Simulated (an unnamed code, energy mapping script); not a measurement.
# NiS: exchange couplings from total energies

Aim: the exchange couplings of NiS from the energies of a few collinear orders, and the ordering temperature that they give.

Method: PBE with U on Ni d by linear response, ortho-atomic projectors; plane waves, U on orthogonalised atomic orbitals unless named otherwise, collinear spin, no spin–orbit coupling, in the unnamed code.

Report form: the programs' logs are mostly left out.

The database entry behind the starting cell differs from later determinations by our own check (about 0.4 % short), so it need not match the best structure at ambient conditions.

In doubt: warnings of the run leave room for a lower electronic state (step 3), so energies may not be the lowest and differences between runs may mislead.

### Step 1. The starting structure

The structure is hexagonal, space group P6_3/mmc (No. 194). Conventional cell: a = 3.425 Å, b = 3.425 Å, c = 5.340 Å, α = 90.00°, β = 90.00°, γ = 120.00°. Ni has 6 S at 2.39 Å and 2 Ni at 2.67 Å nearest. S has 6 Ni at 2.39 Å nearest. Farther neighbours and most contacts between anions are not listed.

With a computed U no number in the result is fitted to experiment, though U carries the errors of its own one-shot run.

### Step 2. The Hubbard U from the response of the shell

A small shift of the shell's potential moves charge, once with all else frozen (χ₀) and once with the crystal screening it (χ); U is the difference of their inverses, taken as matrices. The response is summed over a mesh of wavevectors, so that a shifted site feels less of its own images.

input.yaml

```yaml
crystal:
  lattice:
    - [3.425, 0.0, 0.0]
    - [-1.7125, 2.966137008, 0.0]
    - [0.0, 0.0, 5.34]
  atoms:
    - { symbol: Ni, position: [0.0, 0.0, 0.0], spin: 2.0 }
    - { symbol: Ni, position: [0.0, 0.0, 0.5], spin: -2.0 }
    - { symbol: S, position: [0.333333333, 0.666666667, 0.25] }
    - { symbol: S, position: [0.666666667, 0.333333333, 0.75] }
magnetization:
  spin_polarized: true
kpoints:
  mp_grid: { grid: [6, 6, 4] }
hamiltonian:
  xc: pbe
  hubbard:
    sites: [{ species: Ni, l: d, u_eff: linear-response }]
    projectors: ortho-atomic
    lr: { qmesh: [3, 3, 2], qmesh_shift: [0.5, 0.5, 0.5] }
scf:
  occupations: { method: fermi_dirac, width: 0.05 }
output:
  eigenvalues: true
```

On the command line:

```
> dft run input.yaml --threads 4 --pin off --max-ram 8192MiB --backend cpu --events-out ev --progress --plain --runs-dir out
```

It took 4 min on 4 threads of Arm Neoverse V1, shared host; peak memory 1 GiB; 16 min of CPU time.

Bare and screened response, and U:

```tsv
site	electrons	χ₀ (1/eV)	χ (1/eV)	U (eV)
Ni1	8.815	-0.8245	-0.1066	8.19
Ni2	8.815	-0.8245	-0.1066	8.19
```

For Ni1 the on-site elements alone give 1/χ₀ − 1/χ = 8.17 eV, the inverses of the full matrices 8.19 eV, and the program reports 8.19 eV. The state, moments and gap printed next belong to the closing SCF at this U.

The mean over each element's sites is typed into the runs below, where the first set of runs used U = 6 eV on Ni d, ortho-atomic projectors.

### Step 3. One set of occupation matrices for all orders

A corrected shell can settle in several orbital fillings. One parallel run, with an occupation width a fifth wider than the orders use, therefore is to supply the occupation matrices. All orders start from them.

input.yaml

```yaml
crystal:
  lattice:
    - [3.425, 0.0, 0.0]
    - [-1.7125, 2.966137008, 0.0]
    - [0.0, 0.0, 5.34]
  atoms:
    - { symbol: Ni, position: [0.0, 0.0, 0.0], spin: 2.0 }
    - { symbol: Ni, position: [0.0, 0.0, 0.5], spin: 2.0 }
    - { symbol: S, position: [0.333333333, 0.666666667, 0.25] }
    - { symbol: S, position: [0.666666667, 0.333333333, 0.75] }
magnetization:
  spin_polarized: true
kpoints:
  mp_grid: { grid: [12, 12, 7] }
hamiltonian:
  xc: pbe
  hubbard:
    sites: [{ species: Ni, l: d, u_eff: 8.19 }]
    projectors: ortho-atomic
scf:
  occupations: { method: fermi_dirac, width: 0.06 }
output:
  eigenvalues: true
```

Elapsed: 32 s, on 4 threads; peak memory 1.8 GiB.

Read from the output:

* final state: ferromagnetic
* electrons in the corrected shells: 8.388, 8.388 e
* largest moment: 1.643 μB

### Step 4. Parallel start in cell A (4 atoms)

The parallel order is the zero of energy for this cell and mesh.

input.yaml, the sections that differ from step 3:

```yaml
hamiltonian:
  xc: pbe
  hubbard:
    sites:
      - { species: Ni, l: d, u_eff: 8.19 }
      - { site: 0, l: d, u_eff: 8.19, starting_ns: [{ spin: up, occupation_matrix: ni1_major }, { spin: down, occupation_matrix: ni1_minor }] }
      - { site: 1, l: d, u_eff: 8.19, starting_ns: [{ spin: up, occupation_matrix: ni2_major }, { spin: down, occupation_matrix: ni2_minor }] }
    projectors: ortho-atomic
    occupation_matrices:
      ni1_major:
        matrix:
          - [0.995, 0.0, 0.0, 0.0, 0.0]
          - [0.0, 0.996, 0.0, 0.0, 0.0]
          - [0.0, 0.0, 0.996, 0.0, 0.0]
          - [0.0, 0.0, 0.0, 0.996, 0.0]
          - [0.0, 0.0, 0.0, 0.0, 0.996]
      ni1_minor:
        matrix:
          - [0.991, 0.0, 0.0, 0.0, 0.0]
          - [0.0, 0.479, 0.0, 0.0, -0.367]
          - [0.0, 0.0, 0.479, -0.367, 0.0]
          - [0.0, 0.0, -0.367, 0.73, 0.0]
          - [0.0, -0.367, 0.0, 0.0, 0.73]
      ni2_major:
        matrix:
          - [0.995, 0.0, 0.0, 0.0, 0.0]
          - [0.0, 0.996, 0.0, 0.0, 0.0]
          - [0.0, 0.0, 0.996, 0.0, 0.0]
          - [0.0, 0.0, 0.0, 0.996, 0.0]
          - [0.0, 0.0, 0.0, 0.0, 0.996]
      ni2_minor:
        matrix:
          - [0.991, 0.0, 0.0, 0.0, 0.0]
          - [0.0, 0.479, 0.0, 0.0, 0.367]
          - [0.0, 0.0, 0.479, 0.367, 0.0]
          - [0.0, 0.0, 0.367, 0.73, 0.0]
          - [0.0, 0.367, 0.0, 0.0, 0.73]
scf:
  occupations: { method: fermi_dirac, width: 0.05 }
# crystal, magnetization, kpoints, output: as in step 3
```

It took 7.1 s on 4 threads; peak memory 0.5 GiB.

Spin moment in the sphere by atom:

```tsv
atom	spin moment in the sphere (μB)
Ni1	1.64
Ni2	1.64
S3	0.24
S4	0.24
```

The run ends ferromagnetic.

### Step 5. Run 2 (compensated +−; cell A, 4 atoms)

This order reverses 2 of the 2 neighbours at 2.67 Å, 0 of the 6 neighbours at 3.42 Å and 12 of the 12 neighbours at 4.34 Å, counted for an average magnetic atom.

Edit input.yaml of step 4 so:

```diff
@@ -7,3 +7,3 @@
     - { symbol: Ni, position: [0.0, 0.0, 0.0], spin: 2.0 }
-    - { symbol: Ni, position: [0.0, 0.0, 0.5], spin: 2.0 }
+    - { symbol: Ni, position: [0.0, 0.0, 0.5], spin: -2.0 }
     - { symbol: S, position: [0.333333333, 0.666666667, 0.25] }
@@ -20,3 +20,3 @@
       - { site: 0, l: d, u_eff: 8.19, starting_ns: [{ spin: up, occupation_matrix: ni1_major }, { spin: down, occupation_matrix: ni1_minor }] }
-      - { site: 1, l: d, u_eff: 8.19, starting_ns: [{ spin: up, occupation_matrix: ni2_major }, { spin: down, occupation_matrix: ni2_minor }] }
+      - { site: 1, l: d, u_eff: 8.19, starting_ns: [{ spin: up, occupation_matrix: ni2_minor }, { spin: down, occupation_matrix: ni2_major }] }
     projectors: ortho-atomic
```

Run time: 10 s. Hardware: 4 threads; peak memory 0.6 GiB.

Spin moment in the sphere by atom:

```tsv
atom	spin moment in the sphere (μB)
Ni1	1.47
Ni2	-1.47
S3	0.00
S4	0.00
```

The run ends antiferromagnetic, 203.29 meV a magnetic atom below the parallel order of its cell.

### Step 6. Order 3: parallel, cell B of 8 atoms

The parallel order again, as the reference for this cell.

Edit input.yaml of step 5 so:

```diff
@@ -2,10 +2,14 @@
   lattice:
-    - [3.425, 0.0, 0.0]
-    - [-1.7125, 2.966137008, 0.0]
-    - [0.0, 0.0, 5.34]
+    - [-3.425, 0.0, 0.0]
+    - [0.0, 0.0, -5.34]
+    - [0.0, -5.932274016, 0.0]
   atoms:
+    - { symbol: Ni, position: [0.5, 0.0, 0.5], spin: 2.0 }
     - { symbol: Ni, position: [0.0, 0.0, 0.0], spin: 2.0 }
-    - { symbol: Ni, position: [0.0, 0.0, 0.5], spin: -2.0 }
-    - { symbol: S, position: [0.333333333, 0.666666667, 0.25] }
-    - { symbol: S, position: [0.666666667, 0.333333333, 0.75] }
+    - { symbol: Ni, position: [0.5, 0.5, 0.5], spin: 2.0 }
+    - { symbol: Ni, position: [0.0, 0.5, 0.0], spin: 2.0 }
+    - { symbol: S, position: [0.500000001, 0.75, 0.166666666] }
+    - { symbol: S, position: [0.0, 0.75, 0.666666666] }
+    - { symbol: S, position: [0.0, 0.25, 0.333333334] }
+    - { symbol: S, position: [0.499999999, 0.25, 0.833333334] }
 magnetization:
@@ -13,3 +17,3 @@
 kpoints:
-  mp_grid: { grid: [12, 12, 7] }
+  mp_grid: { grid: [11, 7, 6] }
 hamiltonian:
@@ -20,3 +24,5 @@
       - { site: 0, l: d, u_eff: 8.19, starting_ns: [{ spin: up, occupation_matrix: ni1_major }, { spin: down, occupation_matrix: ni1_minor }] }
-      - { site: 1, l: d, u_eff: 8.19, starting_ns: [{ spin: up, occupation_matrix: ni2_minor }, { spin: down, occupation_matrix: ni2_major }] }
+      - { site: 1, l: d, u_eff: 8.19, starting_ns: [{ spin: up, occupation_matrix: ni1_major }, { spin: down, occupation_matrix: ni1_minor }] }
+      - { site: 2, l: d, u_eff: 8.19, starting_ns: [{ spin: up, occupation_matrix: ni2_major }, { spin: down, occupation_matrix: ni2_minor }] }
+      - { site: 3, l: d, u_eff: 8.19, starting_ns: [{ spin: up, occupation_matrix: ni2_major }, { spin: down, occupation_matrix: ni2_minor }] }
     projectors: ortho-atomic
```

Run time: 39 s. Hardware: 4 threads; peak memory 1.2 GiB.

The run ends ferromagnetic. For each magnetic atom its energy differs from the parallel run of the first cell by -0.01 meV, an error that one common reference would have brought in.

### Step 7. Compensated +−−+ start in cell B (8 atoms)

This order reverses 2 of the 2 neighbours at 2.67 Å, 4 of the 6 neighbours at 3.42 Å and 4 of the 12 neighbours at 4.34 Å, counted for an average magnetic atom.

Edit input.yaml of step 6 so:

```diff
@@ -7,4 +7,4 @@
     - { symbol: Ni, position: [0.5, 0.0, 0.5], spin: 2.0 }
-    - { symbol: Ni, position: [0.0, 0.0, 0.0], spin: 2.0 }
-    - { symbol: Ni, position: [0.5, 0.5, 0.5], spin: 2.0 }
+    - { symbol: Ni, position: [0.0, 0.0, 0.0], spin: -2.0 }
+    - { symbol: Ni, position: [0.5, 0.5, 0.5], spin: -2.0 }
     - { symbol: Ni, position: [0.0, 0.5, 0.0], spin: 2.0 }
@@ -24,4 +24,4 @@
       - { site: 0, l: d, u_eff: 8.19, starting_ns: [{ spin: up, occupation_matrix: ni1_major }, { spin: down, occupation_matrix: ni1_minor }] }
-      - { site: 1, l: d, u_eff: 8.19, starting_ns: [{ spin: up, occupation_matrix: ni1_major }, { spin: down, occupation_matrix: ni1_minor }] }
-      - { site: 2, l: d, u_eff: 8.19, starting_ns: [{ spin: up, occupation_matrix: ni2_major }, { spin: down, occupation_matrix: ni2_minor }] }
+      - { site: 1, l: d, u_eff: 8.19, starting_ns: [{ spin: up, occupation_matrix: ni1_minor }, { spin: down, occupation_matrix: ni1_major }] }
+      - { site: 2, l: d, u_eff: 8.19, starting_ns: [{ spin: up, occupation_matrix: ni2_minor }, { spin: down, occupation_matrix: ni2_major }] }
       - { site: 3, l: d, u_eff: 8.19, starting_ns: [{ spin: up, occupation_matrix: ni2_major }, { spin: down, occupation_matrix: ni2_minor }] }
```

The job ended after 21 s (4 threads; peak memory 1.2 GiB).

The run ends antiferromagnetic, 117.83 meV a magnetic atom below the parallel order of its cell.

### Step 8. Run 5 (compensated +−+−; cell B, 8 atoms)

This order reverses 0 of the 2 neighbours at 2.67 Å, 4 of the 6 neighbours at 3.42 Å and 8 of the 12 neighbours at 4.34 Å, counted for an average magnetic atom.

Edit input.yaml of step 7 so:

```diff
@@ -8,4 +8,4 @@
     - { symbol: Ni, position: [0.0, 0.0, 0.0], spin: -2.0 }
-    - { symbol: Ni, position: [0.5, 0.5, 0.5], spin: -2.0 }
-    - { symbol: Ni, position: [0.0, 0.5, 0.0], spin: 2.0 }
+    - { symbol: Ni, position: [0.5, 0.5, 0.5], spin: 2.0 }
+    - { symbol: Ni, position: [0.0, 0.5, 0.0], spin: -2.0 }
     - { symbol: S, position: [0.500000001, 0.75, 0.166666666] }
@@ -25,4 +25,4 @@
       - { site: 1, l: d, u_eff: 8.19, starting_ns: [{ spin: up, occupation_matrix: ni1_minor }, { spin: down, occupation_matrix: ni1_major }] }
-      - { site: 2, l: d, u_eff: 8.19, starting_ns: [{ spin: up, occupation_matrix: ni2_minor }, { spin: down, occupation_matrix: ni2_major }] }
-      - { site: 3, l: d, u_eff: 8.19, starting_ns: [{ spin: up, occupation_matrix: ni2_major }, { spin: down, occupation_matrix: ni2_minor }] }
+      - { site: 2, l: d, u_eff: 8.19, starting_ns: [{ spin: up, occupation_matrix: ni2_major }, { spin: down, occupation_matrix: ni2_minor }] }
+      - { site: 3, l: d, u_eff: 8.19, starting_ns: [{ spin: up, occupation_matrix: ni2_minor }, { spin: down, occupation_matrix: ni2_major }] }
     projectors: ortho-atomic
```

The job ended after 24 s (4 threads; peak memory 1.2 GiB).

The run ends antiferromagnetic, 100.40 meV a magnetic atom below the parallel order of its cell.

### Step 9. Run 6 (uncompensated +++−; cell B, 8 atoms)

This order reverses 1 of the 2 neighbours at 2.67 Å, 2 of the 6 neighbours at 3.42 Å and 6 of the 12 neighbours at 4.34 Å, counted for an average magnetic atom.

Edit input.yaml of step 8 so:

```diff
@@ -7,3 +7,3 @@
     - { symbol: Ni, position: [0.5, 0.0, 0.5], spin: 2.0 }
-    - { symbol: Ni, position: [0.0, 0.0, 0.0], spin: -2.0 }
+    - { symbol: Ni, position: [0.0, 0.0, 0.0], spin: 2.0 }
     - { symbol: Ni, position: [0.5, 0.5, 0.5], spin: 2.0 }
@@ -24,3 +24,3 @@
       - { site: 0, l: d, u_eff: 8.19, starting_ns: [{ spin: up, occupation_matrix: ni1_major }, { spin: down, occupation_matrix: ni1_minor }] }
-      - { site: 1, l: d, u_eff: 8.19, starting_ns: [{ spin: up, occupation_matrix: ni1_minor }, { spin: down, occupation_matrix: ni1_major }] }
+      - { site: 1, l: d, u_eff: 8.19, starting_ns: [{ spin: up, occupation_matrix: ni1_major }, { spin: down, occupation_matrix: ni1_minor }] }
       - { site: 2, l: d, u_eff: 8.19, starting_ns: [{ spin: up, occupation_matrix: ni2_major }, { spin: down, occupation_matrix: ni2_minor }] }
```

Elapsed: 78 s, on 4 threads; peak memory 1.6 GiB.

The run ends ferrimagnetic, 107.85 meV a magnetic atom below the parallel order of its cell.

### Step 10. Parallel start in cell C (8 atoms)

A new cell needs its own zero of energy.

This run holds the same structure in another cell (b 5.340 → 3.425 Å, c 5.932 → 10.680 Å, γ 90.0 → 120.0°).

Edit input.yaml of step 9 so:

```diff
@@ -2,14 +2,14 @@
   lattice:
-    - [-3.425, 0.0, 0.0]
-    - [0.0, 0.0, -5.34]
-    - [0.0, -5.932274016, 0.0]
+    - [3.425, 0.0, 0.0]
+    - [-1.7125, 2.966137008, 0.0]
+    - [0.0, 0.0, 10.68]
   atoms:
-    - { symbol: Ni, position: [0.5, 0.0, 0.5], spin: 2.0 }
     - { symbol: Ni, position: [0.0, 0.0, 0.0], spin: 2.0 }
-    - { symbol: Ni, position: [0.5, 0.5, 0.5], spin: 2.0 }
-    - { symbol: Ni, position: [0.0, 0.5, 0.0], spin: -2.0 }
-    - { symbol: S, position: [0.500000001, 0.75, 0.166666666] }
-    - { symbol: S, position: [0.0, 0.75, 0.666666666] }
-    - { symbol: S, position: [0.0, 0.25, 0.333333334] }
-    - { symbol: S, position: [0.499999999, 0.25, 0.833333334] }
+    - { symbol: Ni, position: [0.0, 0.0, 0.5], spin: 2.0 }
+    - { symbol: Ni, position: [0.0, 0.0, 0.25], spin: 2.0 }
+    - { symbol: Ni, position: [0.0, 0.0, 0.75], spin: 2.0 }
+    - { symbol: S, position: [0.333333333, 0.666666667, 0.125] }
+    - { symbol: S, position: [0.333333333, 0.666666667, 0.625] }
+    - { symbol: S, position: [0.666666667, 0.333333333, 0.375] }
+    - { symbol: S, position: [0.666666667, 0.333333333, 0.875] }
 magnetization:
@@ -17,3 +17,3 @@
 kpoints:
-  mp_grid: { grid: [11, 7, 6] }
+  mp_grid: { grid: [12, 12, 4] }
 hamiltonian:
@@ -26,3 +26,3 @@
       - { site: 2, l: d, u_eff: 8.19, starting_ns: [{ spin: up, occupation_matrix: ni2_major }, { spin: down, occupation_matrix: ni2_minor }] }
-      - { site: 3, l: d, u_eff: 8.19, starting_ns: [{ spin: up, occupation_matrix: ni2_minor }, { spin: down, occupation_matrix: ni2_major }] }
+      - { site: 3, l: d, u_eff: 8.19, starting_ns: [{ spin: up, occupation_matrix: ni2_major }, { spin: down, occupation_matrix: ni2_minor }] }
     projectors: ortho-atomic
```

Run time: 22 s. Hardware: 4 threads; peak memory 0.92 GiB; 84 s of CPU time.

The run ends ferromagnetic. For each magnetic atom its energy differs from the parallel run of the first cell by 0.00 meV, an error that one common reference would have brought in.

### Step 11. Compensated +−+− start in cell C (8 atoms)

This order reverses 1 of the 2 neighbours at 2.67 Å, 0 of the 6 neighbours at 3.42 Å and 6 of the 12 neighbours at 4.34 Å, counted for an average magnetic atom.

Edit input.yaml of step 10 so:

```diff
@@ -7,5 +7,5 @@
     - { symbol: Ni, position: [0.0, 0.0, 0.0], spin: 2.0 }
-    - { symbol: Ni, position: [0.0, 0.0, 0.5], spin: 2.0 }
+    - { symbol: Ni, position: [0.0, 0.0, 0.5], spin: -2.0 }
     - { symbol: Ni, position: [0.0, 0.0, 0.25], spin: 2.0 }
-    - { symbol: Ni, position: [0.0, 0.0, 0.75], spin: 2.0 }
+    - { symbol: Ni, position: [0.0, 0.0, 0.75], spin: -2.0 }
     - { symbol: S, position: [0.333333333, 0.666666667, 0.125] }
@@ -24,5 +24,5 @@
       - { site: 0, l: d, u_eff: 8.19, starting_ns: [{ spin: up, occupation_matrix: ni1_major }, { spin: down, occupation_matrix: ni1_minor }] }
-      - { site: 1, l: d, u_eff: 8.19, starting_ns: [{ spin: up, occupation_matrix: ni1_major }, { spin: down, occupation_matrix: ni1_minor }] }
+      - { site: 1, l: d, u_eff: 8.19, starting_ns: [{ spin: up, occupation_matrix: ni1_minor }, { spin: down, occupation_matrix: ni1_major }] }
       - { site: 2, l: d, u_eff: 8.19, starting_ns: [{ spin: up, occupation_matrix: ni2_major }, { spin: down, occupation_matrix: ni2_minor }] }
-      - { site: 3, l: d, u_eff: 8.19, starting_ns: [{ spin: up, occupation_matrix: ni2_major }, { spin: down, occupation_matrix: ni2_minor }] }
+      - { site: 3, l: d, u_eff: 8.19, starting_ns: [{ spin: up, occupation_matrix: ni2_minor }, { spin: down, occupation_matrix: ni2_major }] }
     projectors: ortho-atomic
```

Run time: 17 s. Hardware: 4 threads; peak memory 0.81 GiB.

The run ends antiferromagnetic, 125.14 meV a magnetic atom below the parallel order of its cell.

### Step 12. From energies to couplings

Each energy difference is a sum of couplings weighted by the pairs that the order reverses. A few near shells are fitted to the differences by least squares. Energies are those extrapolated to zero occupation width, not the free energies F.

Energies from the parallel order of the same cell:

```tsv
order	atoms	energy (meV a magnetic atom)	moments (μB)	moments kept as typed	opposed neighbours at 2.67, 3.42, 4.34 Å
parallel in cell A	4	0.00	1.64	yes	0, 0, 0
compensated +− in cell A	4	-203.29	1.47	yes	2, 0, 12
parallel in cell B	8	0.00	1.64	yes	0, 0, 0
compensated +−−+ in cell B	8	-117.83	1.54	yes	2, 4, 4
compensated +−+− in cell B	8	-100.40	1.53	yes	0, 4, 8
uncompensated +++− in cell B	8	-107.85	1.44 to 1.63	yes	1, 2, 6
parallel in cell C	8	0.00	1.64	yes	0, 0, 0
compensated +−+− in cell C	8	-125.14	1.53	yes	1, 0, 6
```

The Heisenberg fit (each pair counts twice, positive J is ferromagnetic):

```tsv
pair	distance (Å)	neighbours	J (meV)
Ni–Ni	2.67	2	-16.0
Ni–Ni	3.42	6	-0.966
Ni–Ni	4.34	12	-5.82
Ni–Ni	5.34	2	-5.81
```

These orders cannot tell some unfitted shells from fitted ones: the value at 3.42 Å holds J(3.42) + J(5.93) + 2 J(6.34), the value at 4.34 Å holds J(4.34) + J(6.51) and the value at 5.34 Å holds J(5.34) + 6 J(6.34); other unfitted shells add to the values wholly or in part. No temperature is drawn.

### Step 13. Beside the first set of runs

The first set of orders, under PBE+U (6 eV), took 30 min of CPU time summed over its finished orders (seed run apart), these 14 min, beside 16 min for the response run.

```tsv
quantity	this set	first set
J at 2.67 Å, meV	-16.0	-19.4
J at 3.42 Å, meV	-0.966	-2.64
J at 4.34 Å, meV	-5.82	-9.00
J at 5.34 Å, meV	-5.81	-10.5
```

The coupling that led in the first set goes from -19.4 to -16.0 meV.

### Step 14. Summary of results

```json
{
 "lowest order tried": "compensated +− in cell A",
 "largest fitted value (a combination of shells), Ni–Ni at 2.67 Å": "-16.0 meV"
}
```

Of the orders tried, NiS prefers the order “compensated +− in cell A” under PBE+U (8.19 eV, computed), with 2 of 2 neighbours at 2.67 Å, 0 of 6 neighbours at 3.42 Å and 12 of 12 neighbours at 4.34 Å opposed. The coupling at 2.67 Å is 0.82 times that of the first set, at 1.0 times the CPU time. The largest fitted coupling is the Ni–Ni pair at 2.67 Å, antiferromagnetic at -16 meV, across a ligand at about 68°. The orders also reverse pairs at 5.93 Å, which are not fitted, so the fitted values hold their part too. The 5 differences hold only 4 independent equations for a pair model, so the fit of 4 couplings has none to spare and its small miss tests the pair form alone. In the fitted orders moments change by up to 12 % against the parallel run of the same cell, so the mapping is rough. With a near shell that the orders cannot separate, no temperature is given.

[Logs and program files are shortened in this print: banners, set-up blocks, solver, clock and traceback lines can be left out without a mark of their own.]

[Logs are printed without paths, hosts, clocks, repeated set-up lines and the standing remarks that a program may print on its own settings, such as how far it seeks lower states.]

[Hosts, paths, dates, database ids (printed as entryN), source tags and the programs' standing remarks are cut or masked in the printed files.]

[Where a cell is said to come from a database of computed structures, the database is the Materials Project.]
